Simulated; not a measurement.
# Sensitivity of the G0W0 gap of P (layers cut from the bulk crystal)

Aim: change settings of a G0W0 run on P (layers cut from the bulk crystal) and see what moves.

Method: G0W0 on PBE, plane waves, PAW.

### 1. The structure

The cell holds 4 atoms: 4 P. Its edges and angles: a = 4.439 Å, b = 3.297 Å, c = 27.400 Å, α = 90.0°, β = 90.0°, γ = 90.0°. It derives from P. Vacuum lies along c.

The structure was relaxed with PBE-D3(BJ). The runs that relaxed it are not among those shown. The default PAW set here is soft_2. Its files were made with PBE. The Coulomb interaction is cut off across the vacuum.

### 2. The base run: 6×8×1 mesh, 302 empty bands, screening to 48 eV

Now the one-shot GW correction: screening in the RPA, then the self-energy of the levels asked for.

input.yaml

```yaml
crystal:
  lattice:
    - [4.4390622987, 0.0, 0.0]
    - [0.0, 3.2970572555, 0.0]
    - [0.0, 0.0, 27.4]
  atoms:
    - { symbol: P, position: [0.4175124655, 0.3983795, 0.4612794121] }
    - { symbol: P, position: [0.0824875345, 0.8983795, 0.4612794121] }
    - { symbol: P, position: [0.9175124655, 0.8983795, 0.5387205879] }
    - { symbol: P, position: [0.5824875345, 0.3983795, 0.5387205879] }
  periodic: [true, true, false]
kpoints:
  mp_grid: { grid: [6, 8, 1] }
hamiltonian:
  xc: pbe
scf:
  occupations: { method: fixed }
gw:
  n_empty_bands: 302
  ecut_chi: 48.0
  qp_bands: [v2, c2]
  qp_kpoints: band_edges
  screening: { model: contour_deformation }
```

Started as:

```sh
$ dft run input.yaml --threads 2 --pin off --max-ram 92160MiB --backend cuda --events-out ev --progress --plain --runs-dir out --devices 1 --max-vram 13GiB  # rebuilt from the run's record
```

Numbers of over 12 decimals in the logs are rounded to 6 here.

The log of the run:

```text
GPUs: using 1 of 1 available (devices: 1).
Engine: dft, x86_64-unknown-linux-gnu
Pseudopotentials: kind: paw
Pseudopotential: P, paw, valence charge 5, recommended cutoff 420 eV (normal), P.paw
Functional definition: PBE
  parameter kappa = 0.804
  parameter beta = 0.066725
  exchange = pbe_x(kappa = kappa, mu = beta*pi^2/3)
  correlation = pbe_c(beta = beta)
device memory: the entry about to start is reckoned to put 1.5 GiB on a device that reports 55.8 GiB free (of which the cap on the GPU budget leaves the run 13.0 GiB)
GPU FFT provider: cuFFT
GPU libraries: cuBLAS 13.8.2, cuFFT 12.4.0, cuSOLVER 12.3.4
Crystal: 4 atoms, lattice volume = 401.022 Å³
Basis set: ecut = 420 eV, 7891 PW (Γ)
Bands: 14, of which v1, the nominal top of the filled ones, is band 10 counted from 1 (9 counted from 0)
Symmetry: 8 space group operations
Space group: Pmna (ITA 53), of the structure as read, at distance tolerance 7.4e-5 Å
k-points: 20 of 48
Non-local potential: P, projectors of the file, l = 0: 2, l = 1: 2, l = 2: 2
PAW form: soft (Blöchl's): semilocal exchange-correlation on the pseudo side does not see the compensation charge
PAW one-centre angular grid: P, 110 points (default); XC on 64 Gauss nodes
Initial density: superposition of atomic densities (neutral atoms: chi_scale 0, normalization atom), corrected by the library's trained network
Initial wavefunctions: pseudopotential atomic-orbital guess
GPU buffer pool allocated for 138240 grid points (all kernels)
GPU transforms: local potential and band sums: pruned to the plane-wave sphere, on 30×24×192
Functional: x = pbe(κ = 0.804, μ = 0.219515), c = pbe(β = 0.066725)
SCF iter   1: F=—  HF=-3022.630626 eV  |F-HF|=—  |Δ(HF+E_count)|=         —  Δρ=1.19e-3  dr2=6.68e-3  ethr=1.77e-3  ⟨swp⟩=7.2  Hψ=2110  notcnv=0  defer=36
preconditioner: auto → Resta (q_TF=auto, 1.655 Å⁻¹)  ε∞=1.9  [insulator: Δε(μ)=0.734 eV  Ē_g=8.842 eV  n_scr=28 (ndim 8)  ℏωp=8.3 eV  f_vac=0.756  ε∞_Penn≈1.9  vacuum switching on, ρ_ref=5.7e-3 e/Å³]
SCF iter   2: F=—  HF=-3022.629918 eV  |F-HF|=—  |Δ(HF+E_count)|=   7.08e-4  Δρ=5.13e-4  dr2=6.91e-4  ethr=3.34e-5  ⟨swp⟩=3.7  Hψ=911  notcnv=0  defer=40
SCF iter   3: F=—  HF=-3022.630034 eV  |F-HF|=—  |Δ(HF+E_count)|=   1.16e-4  Δρ=1.73e-4  dr2=8.63e-5  ethr=3.46e-6  ⟨swp⟩=2.9  Hψ=653  notcnv=0  defer=40
SCF iter   4: F=—  HF=-3022.630093 eV  |F-HF|=—  |Δ(HF+E_count)|=   5.87e-5  Δρ=3.66e-5  dr2=4.95e-6  ethr=4.32e-7  ⟨swp⟩=2.5  Hψ=519  notcnv=0  defer=40
SCF iter   5: F=—  HF=-3022.630098 eV  |F-HF|=—  |Δ(HF+E_count)|=   5.07e-6  Δρ=8.52e-6  dr2=2.00e-7  ethr=2.47e-8  ⟨swp⟩=3.0  Hψ=606  notcnv=0  defer=40
SCF iter   6: F=-3022.630098 eV  HF=-3022.630098 eV  |F-HF|=1.60e-9  |Δ(HF+E_count)|=   2.80e-7  Δρ=7.17e-7  dr2=3.36e-9  ethr=5.00e-10  ⟨swp⟩=11.0  Hψ=1789  notcnv=0
[...]
E_smearing   = -0.000000  (= −TS)
  E_closure    = -0.000000  (closes the sum)
  Σ components = -3022.630098   (vs F -3022.630098, Δ=0.00e0)
--- Band table (eV; the first three rows and the last of 20) ---
  k-point 0: bands = [... 6 lower, -8.4002, -6.7892, -6.7007, -4.9184, -4.1815, -3.3745, -2.2238, -1.4822]
  k-point 1: bands = [... 6 lower, -9.2633, -7.5174, -6.7013, -4.9758, -4.0022, -2.4095, -1.9643, -1.0103]
  k-point 2: bands = [... 6 lower, -8.9728, -7.8885, -6.6109, -5.3909, -3.6754, -3.4787, -1.6629, -1.3122]
  k-point 19: bands = [... 6 lower, -9.7816, -9.7816, -6.2211, -6.2211, -2.5188, -2.5188, -0.6759, -0.6759]
--- G₀W₀: contour deformation, 7 samples at zero and on the imaginary axis and 1 off it, 48 q-points, 302 empty bands' worth ---
  eigenvalues of the whole cell's RPA ε∞ on this k-mesh (on a slab, of 1 + 4πα/V) = 1.1595, 3.2662, 6.2285; static W/v taken at q = 0 is 0.444186
  gw.qp_kpoints: band_edges: 10 of 20 stored k-points solved, in 1 pass; an edge of the gap read off the rows below is read off those points alone
    valence top: of the k-points left out ik 11 came nearest to being solved in a further pass, in band 10 (counted from 1, as in the quasiparticle table): it holds the edge there only if its correction is more favourable than any solved in that band by at least 0.654 eV; those differ by 0.122 eV
    conduction bottom: of the k-points left out ik 4 came nearest to being solved in a further pass, in band 11 (counted from 1, as in the quasiparticle table): it holds the edge there only if its correction is more favourable than any solved in that band by at least 0.532 eV; those differ by 0.194 eV
  `?` marks the rows in doubt; gw_qp.tsv's column doubts and the gw_qp event give each row's grounds
    ik  band        ε_KS         Σx   Σc(E_QP)       V_xc       Z   E_QP_lin       E_QP  E_QP is
     0     9     -6.7007   -16.9149     1.7890   -15.0190  0.6906    -6.8086    -6.8076  root
     0    10     -4.9184   -15.1080     1.1886   -13.7560  0.6921    -5.0841    -5.0817  root
     0    11     -4.1815    -7.7240    -3.0682   -11.2889  0.7050    -3.6468    -3.6848  root
     0    12     -3.3745    -7.9106    -3.8525   -12.3670  0.7036    -2.6957    -2.7705  root
     1     9     -6.7013   -14.8508     2.0767   -12.4413  0.6647    -7.0495    -7.0340  root
     1    10     -4.9758   -15.4889     1.2971   -14.0346  0.6903    -5.1352    -5.1330  root
     1    11     -4.0022    -7.6784    -3.1632   -11.3508  0.7039    -3.4530    -3.4929  root
     1    12     -2.4095    -8.6795    -4.1171   -13.4431  0.6809    -1.6603    -1.7630  root ?
     2     9     -6.6109   -15.2879     2.0562   -12.9286  0.6701    -6.9256    -6.9139  root
[...]
10    11     -3.0206    -9.3786    -3.9533   -14.0085  0.7010    -2.2147    -2.3440  root ?
[...]
16    11     -2.2032    -8.7587    -4.1944   -13.6201  0.6830    -1.4188    -1.5361  root ?
    16    12     -2.2032    -8.7587    -4.1944   -13.6201  0.6830    -1.4188    -1.5361  root ?
    19     9     -6.2211   -15.4961     1.9699   -13.2469  0.6727    -6.5093    -6.5004  root
    19    10     -6.2211   -15.4961     1.9699   -13.2469  0.6727    -6.5093    -6.5004  root
    19    11     -2.5188    -7.4340    -3.8453   -11.8589  0.6923    -1.8740    -1.9392  root
    19    12     -2.5188    -7.4340    -3.8453   -11.8589  0.6923    -1.8740    -1.9392  root
[key lines of the parts left out:]
SCF converged after 6 iterations
Free energy (F): -3022.630098 eV
Fermi energy:    -4.918360 eV
```

Wall time 53 s (1 × NVIDIA H100 80GB HBM3 (shared by 6 runs) with 2 threads of AMD EPYC 7R13 (Zen 3), shared host); peak memory 2.2 GiB.

In the SCF lines HF is the Harris–Foulkes energy and dr2 the Hartree energy of the density residual, in eV; the loop may stop once dr2 is under the threshold and the program's other checks hold. Hψ counts applications of the Hamiltonian.

Numbers from this step:

```yaml
bands_summed: 312
plane_waves_in_the_screening_matrix: 309
q_points_in_the_mesh: 48
g0w0_gap_on_the_mesh: 1.397 eV
k_of_the_valence_top: 0, 0, 0
k_of_the_conduction_bottom: 0, 0, 0
starting_gap_on_the_mesh: 0.7369 eV
z_at_the_valence_top: 0.6921
z_at_the_conduction_bottom: 0.7050
least_direct_g0w0_gap_on_the_computed_points: 1.397 eV
```

The gap on the mesh goes from 0.74 eV to 1.40 eV, a correction of +0.66 eV. Between the two edge states, bare exchange in place of the xc potential would open the gap by 4.92 eV, and correlation takes back 4.26 eV.

### 3. Variant: frequency model

Edit input.yaml of step 2 so:

```diff
@@ -22,2 +22,2 @@
   qp_kpoints: band_edges
-  screening: { model: contour_deformation }
+  screening: { model: godby_needs }
```

The log of the run:

```text
GPUs: using 1 of 1 available (devices: 1).
[...]
GPU FFT provider: cuFFT
GPU libraries: cuBLAS 13.8.2, cuFFT 12.4.0, cuSOLVER 12.3.4
Crystal: 4 atoms, lattice volume = 401.022 Å³
Basis set: ecut = 420 eV, 7891 PW (Γ)
Bands: 14, of which v1, the nominal top of the filled ones, is band 10 counted from 1 (9 counted from 0)
[... 1 set-up line as in the run before ...]
[...]
k-points: 20 of 48
[...]
GPU buffer pool allocated for 138240 grid points (all kernels)
[...]
SCF iter   1: F=—  HF=-3022.630626 eV  |F-HF|=—  |Δ(HF+E_count)|=         —  Δρ=1.19e-3  dr2=6.68e-3  ethr=1.77e-3  ⟨swp⟩=7.2  Hψ=2110  notcnv=0  defer=36
[...]
SCF iter   6: F=-3022.630098 eV  HF=-3022.630098 eV  |F-HF|=1.60e-9  |Δ(HF+E_count)|=   2.80e-7  Δρ=7.17e-7  dr2=3.36e-9  ethr=5.00e-10  ⟨swp⟩=11.0  Hψ=1789  notcnv=0
SCF 1 converged in 6 iterations: F = -3022.630098 eV  dr2 = 3.36e-9
[...]
NSCF: frozen V_eff on 20 k-points, pencils in batches of 32, up to order 56
[...]
NSCF: frozen V_eff on 20 k-points
G₀W₀ screening: q 1/20
[... further progress lines ...]
SCF converged after 6 iterations
Free energy (F): -3022.630098 eV
[...]
Internal energy: -3022.630098 eV  (E = F + TS)
E sigma→0 (E₀):  -3022.630098 eV
Fermi energy:    -4.918360 eV
[...]
--- Band table (eV; the first three rows and the last of 20) ---
  k-point 0: bands = [... 6 lower, -8.4002, -6.7892, -6.7007, -4.9184, -4.1815, -3.3745, -2.2238, -1.4822]
  k-point 1: bands = [... 6 lower, -9.2633, -7.5174, -6.7013, -4.9758, -4.0022, -2.4095, -1.9643, -1.0103]
  k-point 2: bands = [... 6 lower, -8.9728, -7.8885, -6.6109, -5.3909, -3.6754, -3.4787, -1.6629, -1.3122]
  k-point 19: bands = [... 6 lower, -9.7816, -9.7816, -6.2211, -6.2211, -2.5188, -2.5188, -0.6759, -0.6759]
--- G₀W₀: ω_p = 20.6804 eV, 48 q-points, 302 empty bands' worth ---
[...]
GN-PPA: 1038998/4417683 pairs with Re ω̃² < 0 across q-mesh
[...]
0     9     -6.7007   -16.9149     1.7946   -15.0190  0.7533    -6.8020    -6.8019  root
     0    10     -4.9184   -15.1080     1.1764   -13.7560  0.7519    -5.0942    -5.0939  root
     0    11     -4.1815    -7.7240    -3.0048   -11.2889  0.7653    -3.6180    -3.6215  root
     0    12     -3.3745    -7.9106    -3.7437   -12.3670  0.7661    -2.6551    -2.6617  root
     1     9     -6.7013   -14.8508     1.9922   -12.4413  0.7426    -7.1212    -7.1185  root
     1    10     -4.9758   -15.4889     1.2870   -14.0346  0.7503    -5.1434    -5.1431  root
     1    11     -4.0022    -7.6784    -3.0960   -11.3508  0.7650    -3.4218    -3.4258  root
     1    12     -2.4095    -8.6795    -3.9464   -13.4431  0.7515    -1.5829    -1.5923  root
[...]
19     9     -6.2211   -15.4961     1.9243   -13.2469  0.7405    -6.5474    -6.5460  root
    19    10     -6.2211   -15.4961     1.9243   -13.2469  0.7405    -6.5474    -6.5460  root
    19    11     -2.5188    -7.4340    -3.7325   -11.8589  0.7615    -1.8198    -1.8264  root
    19    12     -2.5188    -7.4340    -3.7325   -11.8589  0.7615    -1.8198    -1.8264  root
```

The job ended after 35 s (1 × NVIDIA H100 80GB HBM3 (shared by 6 runs) with 2 threads; peak memory 2.4 GiB).

The G0W0 gap on the mesh is 1.472 eV.

Against the base:

```csv
setting,base,variant
frequency model,contour deformation,plasmon pole
```

```csv
quantity,variant,base
starting gap on the mesh,0.737,0.737
G0W0 gap on the mesh,1.472,1.397
least direct G0W0 gap on the computed points,1.472,1.397
Z at the valence top,0.752,0.692
Z at the conduction bottom,0.765,0.705
```

### 4. Results

| Item | Value |
| --- | --- |
| base | 1.40 eV, 53 s |
| frequency model | 1.47 eV, 35 s |

In words: Frequency model: the gap moves by +0.08 eV. All runs here use a coarse mesh and modest cutoffs; they test settings and are not final values. The mesh in the plane is coarse for a sheet; gap and any exciton binding can still move on denser ones.

[Paths, hosts, dates, memory and timing lines, banners, echoed tables and standing remarks are left out of the program output.]

[Logs are printed without paths, hosts, clocks, repeated set-up lines and the standing remarks that a program may print on its own settings, such as how far it seeks lower states.]

[Runs of the session that timed out or met a known fault of the program may be left out.]

[Cells called generated may have been cut or substituted from an entry of the Crystallography Open Database or the Materials Project.]

[Hosts, paths, dates, database ids (printed as entryN), source tags and the programs' standing remarks are cut or masked in the printed files.]
